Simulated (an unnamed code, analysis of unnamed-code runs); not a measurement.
# CaC2 (C2/m), nudged elastic band: Li_i hop between interstitial places (q = +1)

How high is the barrier when Li changes place in CaC2 (C2/m)? The case: Li_i hop between interstitial places, charge +1, in a cell of 36 host atoms with 1 Li put in.

Program: the unnamed code. Level of theory: plane-wave PAW DFT, r2SCAN; nudged elastic band between two relaxed defect structures at fixed charge in a uniform background. Results are calculated unless marked as measured.

## Step 1: Starting point

The cell holds 37 atoms: 12 Ca, 24 C and 1 Li. Cell: a = 11.472 Å, b = 8.119 Å, c = 7.402 Å, α = 105.0°, β = 90.0°, γ = 118.1°. It derives from CaC2 (space group C2/m). Nearest the centre at fractional (0.500, 0.500, 0.500): Li37 at 1.18 Å, C34 at 2.01 Å, C15 at 2.01 Å, C22 at 2.01 Å, C3 at 2.01 Å, Ca20 at 2.39 Å, Ca13 at 2.39 Å, C21 at 3.19 Å. The cell carries charge +1.

The cell's shortest repeat is 7.4 Å.

## Step 2: Relaxation of the start point, charge +1

A barrier is counted from a minimum, so both ends are relaxed first. Small random displacements break the symmetry of the ideal sites, so that the defect can distort if it gains by it. The charge of +1 is set by the electron count, and a uniform background keeps the cell neutral.

qp1.start/input.yaml reads:

```yaml
crystal:
  lattice:
    - [0.0, -11.47202954, 0.0]
    - [-7.16182549, 3.82400985, 0.00052577]
    - [2.16598813, 0.0, -7.07814921]
  atoms:
    - { symbol: Ca, position: [0.06770079, 0.20310236, 0.24657395] }
    - { symbol: Ca, position: [0.26563255, 0.29689764, 0.75342605] }
    - { symbol: C, position: [0.30694208, 0.42082625, 0.43576593] }
    - { symbol: C, position: [0.02639125, 0.07917375, 0.56423407] }
    - { symbol: C, position: [0.18267747, 0.04803241, 0.94177227] }
    - { symbol: C, position: [0.15065586, 0.45196759, 0.05822773] }
    - { symbol: Ca, position: [0.06770079, 0.70310236, 0.24657395] }
    - { symbol: Ca, position: [0.26563255, 0.79689764, 0.75342605] }
    - { symbol: C, position: [0.30694208, 0.92082625, 0.43576593] }
    - { symbol: C, position: [0.02639125, 0.57917375, 0.56423407] }
    - { symbol: C, position: [0.18267747, 0.54803241, 0.94177227] }
    - { symbol: C, position: [0.15065586, 0.95196759, 0.05822773] }
    - { symbol: Ca, position: [0.40103412, 0.20310236, 0.24657395] }
    - { symbol: Ca, position: [0.59896588, 0.29689764, 0.75342605] }
    - { symbol: C, position: [0.64027542, 0.42082625, 0.43576593] }
    - { symbol: C, position: [0.35972458, 0.07917375, 0.56423407] }
    - { symbol: C, position: [0.5160108, 0.04803241, 0.94177227] }
    - { symbol: C, position: [0.4839892, 0.45196759, 0.05822773] }
    - { symbol: Ca, position: [0.40103412, 0.70310236, 0.24657395] }
    - { symbol: Ca, position: [0.59896588, 0.79689764, 0.75342605] }
    - { symbol: C, position: [0.64027542, 0.92082625, 0.43576593] }
    - { symbol: C, position: [0.35972458, 0.57917375, 0.56423407] }
    - { symbol: C, position: [0.5160108, 0.54803241, 0.94177227] }
    - { symbol: C, position: [0.4839892, 0.95196759, 0.05822773] }
    - { symbol: Ca, position: [0.73436745, 0.20310236, 0.24657395] }
    - { symbol: Ca, position: [0.93229921, 0.29689764, 0.75342605] }
    - { symbol: C, position: [0.97360875, 0.42082625, 0.43576593] }
    - { symbol: C, position: [0.69305792, 0.07917375, 0.56423407] }
    - { symbol: C, position: [0.84934414, 0.04803241, 0.94177227] }
    - { symbol: C, position: [0.81732253, 0.45196759, 0.05822773] }
    - { symbol: Ca, position: [0.73436745, 0.70310236, 0.24657395] }
    - { symbol: Ca, position: [0.93229921, 0.79689764, 0.75342605] }
    - { symbol: C, position: [0.97360875, 0.92082625, 0.43576593] }
    - { symbol: C, position: [0.69305792, 0.57917375, 0.56423407] }
    - { symbol: C, position: [0.84934414, 0.54803241, 0.94177227] }
    - { symbol: C, position: [0.81732253, 0.95196759, 0.05822773] }
    - { symbol: Li, position: [0.472049, 0.416146, 0.614988] }
total_charge: 1
basis:
  ecutwfc: 500
  xc_grid: 2
hamiltonian:
  xc: r2scan
kpoints:
  mp_grid: { grid: [1, 1, 1] }
scf:
  occupations: { method: fixed }
  max_iter: 60
output:
  forces: true
relax:
  f_tol: 0.02
  max_steps: 70
  random_displacement: { amplitude: 0.03, seed: 5116 }
```

Command:

```
> dft run input.yaml --threads 4 --pin off --max-ram 7536MiB --backend cpu --events-out ev --progress --plain --runs-dir out
```

Numbers of over 12 decimals in the logs are rounded to 6 here.

Log:

```text
[... repeated set-up lines and file paths are left out, and long positions are rounded to six places ...]
The last accepted step is kept in <dir> (removed where the run ends without a failure and the disk answers)
Engine: dft, aarch64-unknown-linux-gnu
Pseudopotentials: kind: paw
Pseudopotential: Ca, paw, valence charge 10, recommended cutoff 500 eV (meta_gga), Ca.paw
Pseudopotential: C, paw, valence charge 4, recommended cutoff 500 eV (meta_gga), C.paw
Pseudopotential: Li, paw, valence charge 3, recommended cutoff 500 eV (meta_gga), Li.paw
Functional definition: r2SCAN
  parameter k0 = 0.174
  parameter k1 = 0.065
  parameter a1 = 4.9479
  exchange = r2scan_x(k0 = k0, k1 = k1, a1 = a1)
  correlation = r2scan_c
Crystal: 37 atoms, lattice volume = 581.532 Å³
Basis set: ecut = 500 eV, 14771 PW (Γ), exchange–correlation on 180×120×108 points (8 copies of the dense FFT grid, shifted against one another)
Bands: 146, of which v1, the nominal top of the filled ones, is band 109 counted from 1 (108 counted from 0)
Symmetry: 1 space group operations
k-points: 1
Non-local potential: Ca, projectors of the file, l = 0: 3, l = 1: 2, l = 2: 2
Non-local potential: C, projectors of the file, l = 0: 2, l = 1: 2, l = 2: 1
Non-local potential: Li, projectors of the file, l = 0: 3, l = 1: 2, l = 2: 1
PAW form: soft (Blöchl's): semilocal exchange-correlation on the pseudo side does not see the compensation charge
PAW frozen core: Ca, regenerated for the run's functional (the file was generated under x = pbe(κ = 0.804, μ = 0.219515), c = pbe(β = 0.066725))
PAW frozen core: C, regenerated for the run's functional (the file was generated under x = pbe(κ = 0.804, μ = 0.219515), c = pbe(β = 0.066725))
PAW one-centre angular grid: Ca, 302 points (default); XC on 160 Gauss nodes
PAW one-centre angular grid: C, 302 points (default); XC on 239 of its mesh's 2573 points in the sphere
PAW one-centre angular grid: Li, 302 points (default); XC on 327 of its mesh's 2665 points in the sphere
Initial density: superposition of atomic densities (neutral atoms scaled as one to the charged cell's electrons: chi_scale 0, normalization atom), corrected by the library's trained network
Initial wavefunctions: pseudopotential atomic-orbital guess
Functional: x = r2scan, c = r2scan; τ floored in thin density (d = 2e-4 eV/Å³)
SCF iter   1: F=—  HF=-28115.435518 eV  |F-HF|=—  |Δ(HF+E_count)|=         —  Δρ=5.72e-3  dr2=2.28e-1  dr2_τ=4.01e0  ethr=1.77e-3  ⟨swp⟩=5.0  Hψ=497  notcnv=0  defer=35
preconditioner: auto → Resta (q_TF=auto, 2.317 Å⁻¹)  ε∞=2.8  [insulator: Δε(μ)=3.185 eV  Ē_g=16.026 eV  n_scr=120 (ndim 8)  ℏωp=21.3 eV  f_vac=0.000  ε∞_Penn≈2.8]
SCF iter   2: F=—  HF=-28115.769808 eV  |F-HF|=—  |Δ(HF+E_count)|=   3.34e-1  Δρ=3.66e-3  dr2=6.32e-2  dr2_τ=2.48e-3  ethr=1.05e-4  ⟨swp⟩=2.0  Hψ=216  notcnv=0  defer=35
SCF iter   3: F=—  HF=-28115.748222 eV  |F-HF|=—  |Δ(HF+E_count)|=   2.16e-2  Δρ=8.60e-4  dr2=5.83e-3  dr2_τ=9.38e-4  ethr=2.90e-5  ⟨swp⟩=3.0  Hψ=230  notcnv=0  defer=27
automatic band count: iteration 3 solves 138 bands in place of 146: the levels show a gap, and the empty bands left out lie too high to hold charge; the band table lists the bands solved (type scf.n_extra_bands for more)
SCF iter   4: F=—  HF=-28115.748837 eV  |F-HF|=—  |Δ(HF+E_count)|=   6.15e-4  Δρ=4.28e-4  dr2=1.51e-3  dr2_τ=1.78e-4  ethr=2.67e-6  ⟨swp⟩=2.0  Hψ=200  notcnv=0  defer=27
SCF iter   5: F=—  HF=-28115.748661 eV  |F-HF|=—  |Δ(HF+E_count)|=   1.76e-4  Δρ=1.45e-4  dr2=8.73e-5  dr2_τ=1.22e-5  ethr=6.94e-7  ⟨swp⟩=2.0  Hψ=177  notcnv=0  defer=27
SCF iter   6: F=—  HF=-28115.748698 eV  |F-HF|=—  |Δ(HF+E_count)|=   3.74e-5  Δρ=4.69e-5  dr2=1.75e-5  dr2_τ=1.42e-6  ethr=4.01e-8  ⟨swp⟩=2.0  Hψ=178  notcnv=0  defer=27
SCF iter   7: F=-28115.748699 eV  HF=-28115.748703 eV  |F-HF|=3.90e-6  |Δ(HF+E_count)|=   4.58e-6  Δρ=2.46e-5  dr2=5.86e-6  dr2_τ=5.95e-7  ethr=4.59e-9  ⟨swp⟩=5.0  Hψ=408  notcnv=0
SCF 1 converged in 7 iterations: F = -28115.748699 eV  dr2 = 5.86e-6
  greatest PAW one-centre occupation: 0.999 electrons in one spin orbital (limit 2), on the Li atom at site 36 (counted from 0), in its partial waves of l = 0
relax step   1: F+E_penalty+E_count = -28115.74869899 eV  Δ(F+E_penalty+E_count) = +0.000e0 eV  max|allowed force component| = 4.098e0 eV/Å  Δτ_max = 0.0000 Å  (7 SCF iters, dr2 threshold 1.00e-5 eV, accepted)
[... the SCF cycles and remarks between the steps are left out from here to the last step ...]
relax step   2: F+E_penalty+E_count = -28117.19282419 eV  Δ(F+E_penalty+E_count) = -1.444e0 eV  max|allowed force component| = 5.526e-1 eV/Å  Δτ_max = 0.1923 Å  (6 SCF iters, dr2 threshold 1.00e-4 eV, accepted)
relax step   3: F+E_penalty+E_count = -28117.23944736 eV  Δ(F+E_penalty+E_count) = -4.662e-2 eV  max|allowed force component| = 7.642e-1 eV/Å  Δτ_max = 0.2000 Å  (7 SCF iters, dr2 threshold 1.91e-5 eV, accepted)
relax step   4: F+E_penalty+E_count = -28117.43316125 eV  Δ(F+E_penalty+E_count) = -1.937e-1 eV  max|allowed force component| = 1.044e-1 eV/Å  Δτ_max = 0.1171 Å  (6 SCF iters, dr2 threshold 3.65e-5 eV, accepted)
relax step   5: F+E_penalty+E_count = -28117.44100356 eV  Δ(F+E_penalty+E_count) = -7.842e-3 eV  max|allowed force component| = 7.470e-2 eV/Å  Δτ_max = 0.0493 Å  (7 SCF iters, dr2 threshold 6.82e-7 eV, accepted)
relax step   6: F+E_penalty+E_count = -28117.44459737 eV  Δ(F+E_penalty+E_count) = -3.594e-3 eV  max|allowed force component| = 2.362e-2 eV/Å  Δτ_max = 0.0206 Å  (7 SCF iters, accepted)
SCF iter   1: F=—  HF=-28117.441445 eV  |F-HF|=—  |Δ(HF+E_count)|=         —  Δρ=9.13e-4  dr2=2.56e-3  dr2_τ=9.57e-3  ethr=1.27e-5  ⟨swp⟩=3.0  Hψ=240  notcnv=0  defer=27
automatic band count: iteration 1 solves 138 bands in place of 146: the levels show a gap, and the empty bands left out lie too high to hold charge; the band table lists the bands solved (type scf.n_extra_bands for more)
SCF iter   2: F=—  HF=-28117.444040 eV  |F-HF|=—  |Δ(HF+E_count)|=   2.59e-3  Δρ=4.75e-4  dr2=6.61e-4  dr2_τ=2.91e-5  ethr=1.18e-6  ⟨swp⟩=2.0  Hψ=253  notcnv=0  defer=27
SCF iter   3: F=—  HF=-28117.444081 eV  |F-HF|=—  |Δ(HF+E_count)|=   4.08e-5  Δρ=1.58e-4  dr2=2.03e-4  dr2_τ=2.85e-5  ethr=3.03e-7  ⟨swp⟩=2.0  Hψ=174  notcnv=0  defer=26
SCF iter   4: F=—  HF=-28117.444067 eV  |F-HF|=—  |Δ(HF+E_count)|=   1.38e-5  Δρ=4.08e-5  dr2=6.58e-6  dr2_τ=5.50e-7  ethr=9.30e-8  ⟨swp⟩=2.0  Hψ=172  notcnv=0  defer=24
SCF iter   5: F=—  HF=-28117.444971 eV  |F-HF|=—  |Δ(HF+E_count)|=   9.04e-4  Δρ=1.71e-5  dr2=2.35e-6  dr2_τ=2.51e-7  ethr=3.02e-9  ⟨swp⟩=2.0  Hψ=210  notcnv=0  defer=24
SCF iter   6: F=—  HF=-28117.444970 eV  |F-HF|=—  |Δ(HF+E_count)|=   2.79e-7  Δρ=5.40e-6  dr2=1.96e-7  dr2_τ=2.55e-8  ethr=1.08e-9  ⟨swp⟩=2.0  Hψ=173  notcnv=0  defer=24
SCF iter   7: F=-28117.444970 eV  HF=-28117.444970 eV  |F-HF|=4.64e-9  |Δ(HF+E_count)|=   1.40e-8  Δρ=2.12e-6  dr2=2.27e-8  dr2_τ=2.45e-9  ethr=4.59e-11  ⟨swp⟩=4.0  Hψ=396  notcnv=0
SCF 7 converged in 7 iterations: F = -28117.444970 eV  dr2 = 2.27e-8
relax step   7: F+E_penalty+E_count = -28117.44497036 eV  Δ(F+E_penalty+E_count) = -3.730e-4 eV  max|allowed force component| = 6.649e-3 eV/Å  Δτ_max = 0.0081 Å  (7 SCF iters, accepted)
SCF converged after 7 iterations
the last check of whether an eigenvalue changes by more than its tolerance under the output density was not made (final_scf_spared)
Free energy (F): -28117.444970 eV
Harris-Foulkes:  -28117.444970 eV  (|F-HF|=4.64e-9)
Internal energy: -28117.444970 eV  (E = F + TS)
E sigma→0 (E₀):  -28117.444970 eV
Fermi energy:    4.114031 eV
--- Per-component energies (eV) ---
  E_band       = -2061.057004
  E_kinetic    = 5426.206696
  E_local      = -11662.291144  (includes V_loc(G=0)·N_el)
  E_nonlocal   = 1388.405042
  E_hartree    = 3667.688545
  E_xc         = -2765.161606
  E_vxc        = -3877.238279  (∫ρ·V_xc dr)
  E_paw        = -12797.296178  (= ΣΔE_a)
  E_vpaw       = -897.438821  (= ΣTr[D̂ρ^β])
  E_aug_tail   = -0.000066  (compensation charges beyond the density's cutoff)
  E_vtau       = 225.922159  (kinetic-family band-sum trace: ∫τ·v_τ [+ j·A + Jᵃ·Aᵃ] dr)
  E_ewald      = -11371.753706
  E_core_change = -3.242553  (= ΣΔE_core)
  E_smearing   = -0.000000  (= −TS)
  E_closure    = 0.000000  (closes the sum)
  E_deformation_potential = 14.272207  (in the stress; not in F)
  Σ components = -28117.444970   (vs F -28117.444970, Δ=0.00e0)
--- Forces (eV/Å), atoms counted from 1 ---
  atom   1  Ca     0.00074403    -0.00001359     0.00150772
  atom   2  Ca     0.00261507    -0.00217456    -0.00143185
  atom   3  C     -0.00177494     0.00109550     0.00029170
  atom   4  C     -0.00111645    -0.00242426    -0.00235552
  atom   5  C     -0.00076668    -0.00287404     0.00073014
  atom   6  C     -0.00105987     0.00136177    -0.00084511
  atom   7  Ca    -0.00372388     0.00004707     0.00035102
  atom   8  Ca    -0.00136457    -0.00040169     0.00246169
  atom   9  C      0.00340453     0.00649216     0.00091521
  atom  10  C     -0.00056919    -0.00132093     0.00003563
  atom  11  C      0.00030602    -0.00578405    -0.00298737
  atom  12  C     -0.00087313     0.00128328    -0.00393471
  atom  13  Ca     0.00665198     0.00049841     0.00127416
  atom  14  Ca    -0.00110627     0.00331068    -0.00075136
  atom  15  C      0.00196944     0.00129421     0.00107826
  atom  16  C     -0.00168558    -0.00456120     0.00077187
  atom  17  C     -0.00171184    -0.00306211    -0.00410091
  atom  18  C      0.00528043     0.00487589    -0.00312873
  atom  19  Ca    -0.00107739    -0.00103520     0.00495540
  atom  20  Ca    -0.00006316    -0.00022685     0.00077138
  atom  21  C     -0.00156040     0.00073938    -0.00110745
  atom  22  C      0.00019668    -0.00005906    -0.00150906
  atom  23  C     -0.00048562    -0.00489742     0.00570871
  atom  24  C     -0.00260158     0.00564319    -0.00051847
  atom  25  Ca    -0.00193419     0.00198300    -0.00025751
  atom  26  Ca     0.00174626     0.00222053     0.00121210
  atom  27  C     -0.00045945     0.00184694     0.00026825
  atom  28  C     -0.00117192    -0.00092488     0.00118707
  atom  29  C      0.00174560     0.00041036    -0.00032131
  atom  30  C      0.00075346    -0.00045843    -0.00260157
  atom  31  Ca    -0.00112341    -0.00050554    -0.00238567
  atom  32  Ca     0.00169987    -0.00147962    -0.00046912
  atom  33  C      0.00149520     0.00158689     0.00083245
  atom  34  C      0.00015026    -0.00139053    -0.00233341
  atom  35  C     -0.00050239    -0.00103805     0.00268873
  atom  36  C     -0.00218391     0.00000459     0.00022182
  atom  37  Li     0.00027137     0.00024365     0.00221408
  max |Σ_I F_I| component: 1.56e-3 eV/Å
--- Relaxed structure (7 steps of the walk, 7 accepted, 0 SCFs on fresh bases) ---
  F+E_penalty+E_count = -28117.44497036 eV   max|allowed force component| = 6.649e-3 eV/Å
  atoms:
    - { symbol: Ca, position: [0.067643, 0.200126, 0.247867] }
    - { symbol: Ca, position: [0.244942, 0.286541, 0.760183] }
    - { symbol: C, position: [0.311509, 0.417954, 0.436257] }
    - { symbol: C, position: [0.016410, 0.077612, 0.563479] }
    - { symbol: C, position: [0.179038, 0.040228, 0.939812] }
    - { symbol: C, position: [0.154829, 0.454105, 0.060286] }
    - { symbol: Ca, position: [0.069878, 0.704599, 0.252663] }
    - { symbol: Ca, position: [0.262236, 0.792746, 0.746031] }
    - { symbol: C, position: [0.319594, 0.937312, 0.448369] }
    - { symbol: C, position: [0.022455, 0.581383, 0.563384] }
    - { symbol: C, position: [0.181670, 0.554362, 0.947763] }
    - { symbol: C, position: [0.148594, 0.945570, 0.057208] }
    - { symbol: Ca, position: [0.398386, 0.194588, 0.214486] }
    - { symbol: Ca, position: [0.609049, 0.289508, 0.760001] }
    - { symbol: C, position: [0.634719, 0.418346, 0.437939] }
    - { symbol: C, position: [0.366224, 0.110166, 0.549213] }
    - { symbol: C, position: [0.509760, 0.046257, 0.945112] }
    - { symbol: C, position: [0.489943, 0.469903, 0.050202] }
    - { symbol: Ca, position: [0.403157, 0.703448, 0.250727] }
    - { symbol: Ca, position: [0.608641, 0.822630, 0.767447] }
    - { symbol: C, position: [0.641158, 0.919237, 0.438714] }
    - { symbol: C, position: [0.362737, 0.578605, 0.562518] }
    - { symbol: C, position: [0.504173, 0.516853, 0.900462] }
    - { symbol: C, position: [0.488612, 0.944916, 0.055285] }
    - { symbol: Ca, position: [0.738200, 0.205976, 0.254199] }
    - { symbol: Ca, position: [0.934162, 0.305019, 0.759437] }
    - { symbol: C, position: [0.978827, 0.420605, 0.439591] }
    - { symbol: C, position: [0.697283, 0.079034, 0.565010] }
    - { symbol: C, position: [0.851232, 0.055719, 0.950476] }
    - { symbol: C, position: [0.818102, 0.451390, 0.062183] }
    - { symbol: Ca, position: [0.735655, 0.703607, 0.248578] }
    - { symbol: Ca, position: [0.928751, 0.795791, 0.755140] }
    - { symbol: C, position: [0.974549, 0.917467, 0.439519] }
    - { symbol: C, position: [0.684457, 0.579038, 0.563842] }
    - { symbol: C, position: [0.848051, 0.549448, 0.947560] }
    - { symbol: C, position: [0.816847, 0.950017, 0.058285] }
    - { symbol: Li, position: [0.471626, 0.422600, 0.597218] }
```

Run time: 30 s. Hardware: 4 threads of Arm Neoverse V1, shared host; peak memory 0.82 GiB; 1.9 min of CPU time.

Relaxation path:

```csv
step,energy less that of the first step (eV),largest force component (eV/Å)
1,0.0000,4.0980
2,-1.4441,0.5526
3,-1.4907,0.7642
4,-1.6845,0.1044
5,-1.6923,0.0747
6,-1.6959,0.0236
7,-1.6963,0.0066
```

The atoms that moved most (Å, from the sites as typed, ahead of the random displacement, the mean shift of all atoms taken out):

```csv
atom,dx,dy,dz,length
C23,0.140,0.014,0.289,0.321
C16,-0.248,0.042,0.103,0.272
Ca13,-0.002,-0.005,0.224,0.224
Ca2,0.095,0.195,-0.051,0.223
Ca20,-0.148,-0.015,-0.103,0.181
Ca14,0.073,-0.146,-0.050,0.171
C9,-0.085,-0.085,-0.093,0.151
C18,-0.140,-0.002,0.053,0.149
```

The relaxed structure:

```xyz
37
Lattice="0.0000 -11.4720 0.0000 -7.1618 3.8240 0.0005 2.1660 0.0000 -7.0781" Properties=species:S:1:pos:R:3 pbc="T T T"
Ca   -0.8964   -0.0107   -1.7543
Ca   -0.4056   -1.7142   -5.3805
C    -2.0484   -1.9754   -3.0877
C     0.6646    0.1085   -3.9883
C     1.7475   -1.9001   -6.6521
C    -3.1216   -0.0397   -0.4265
Ca   -4.4990    1.8927   -1.7880
Ca   -4.0616    0.0231   -5.2801
C    -5.7417   -0.0821   -3.1731
C    -2.9435    1.9656   -3.9874
C    -1.9174    0.0358   -6.7081
C    -6.6481    1.9112   -0.4044
Ca   -0.9290   -3.8262   -1.5181
Ca   -0.4273   -5.8799   -5.3792
C    -2.0476   -5.6818   -3.0996
C     0.4006   -3.7801   -3.8874
C     1.7158   -5.6711   -6.6896
C    -3.2566   -3.8237   -0.3551
Ca   -4.4949   -1.9350   -1.7743
Ca   -4.2293   -3.8366   -5.4317
C    -5.6332   -3.8402   -3.1048
C    -2.9255   -1.9487   -3.9813
C    -1.7512   -3.8074   -6.3733
C    -6.6476   -1.9920   -0.3908
Ca   -0.9246   -7.6810   -1.7992
Ca   -0.5396   -9.5503   -5.3752
C    -2.0601   -9.6207   -3.1113
C     0.6578   -7.6970   -3.9992
C     1.6597   -9.5523   -6.7276
C    -3.0981   -7.6592   -0.4399
Ca   -4.5007   -5.7489   -1.7591
Ca   -4.0637   -7.6115   -5.3446
C    -5.6187   -7.6717   -3.1105
C    -2.9257   -5.6379   -3.9907
C    -1.8826   -7.6278   -6.7067
C    -6.6776   -5.7380   -0.4120
Li   -1.7330   -3.7945   -4.2270
```

Neighbours of Li37 at the end:

```csv
atom,distance (Å)
C23,2.146
C16,2.161
C3,2.169
C34,2.208
C22,2.211
C15,2.221
Ca14,2.717
Ca2,2.724
Ca20,2.772
```

Read from the output:

* free energy: -28117.4450 eV
* largest move from the ideal geometry of this structure, a common shift of the far atoms taken out: 0.3301 Å

The relaxation gained 1.696 eV and ended with a largest force component of 0.0067 eV/Å.

(Continued in part 2 of 4.)

[Logs are printed without paths, hosts, clocks, repeated set-up lines and the standing remarks that a program may print on its own settings, such as how far it seeks lower states.]

[Hosts, paths, dates, database ids (printed as entryN), source tags and the programs' standing remarks are cut or masked in the printed files.]
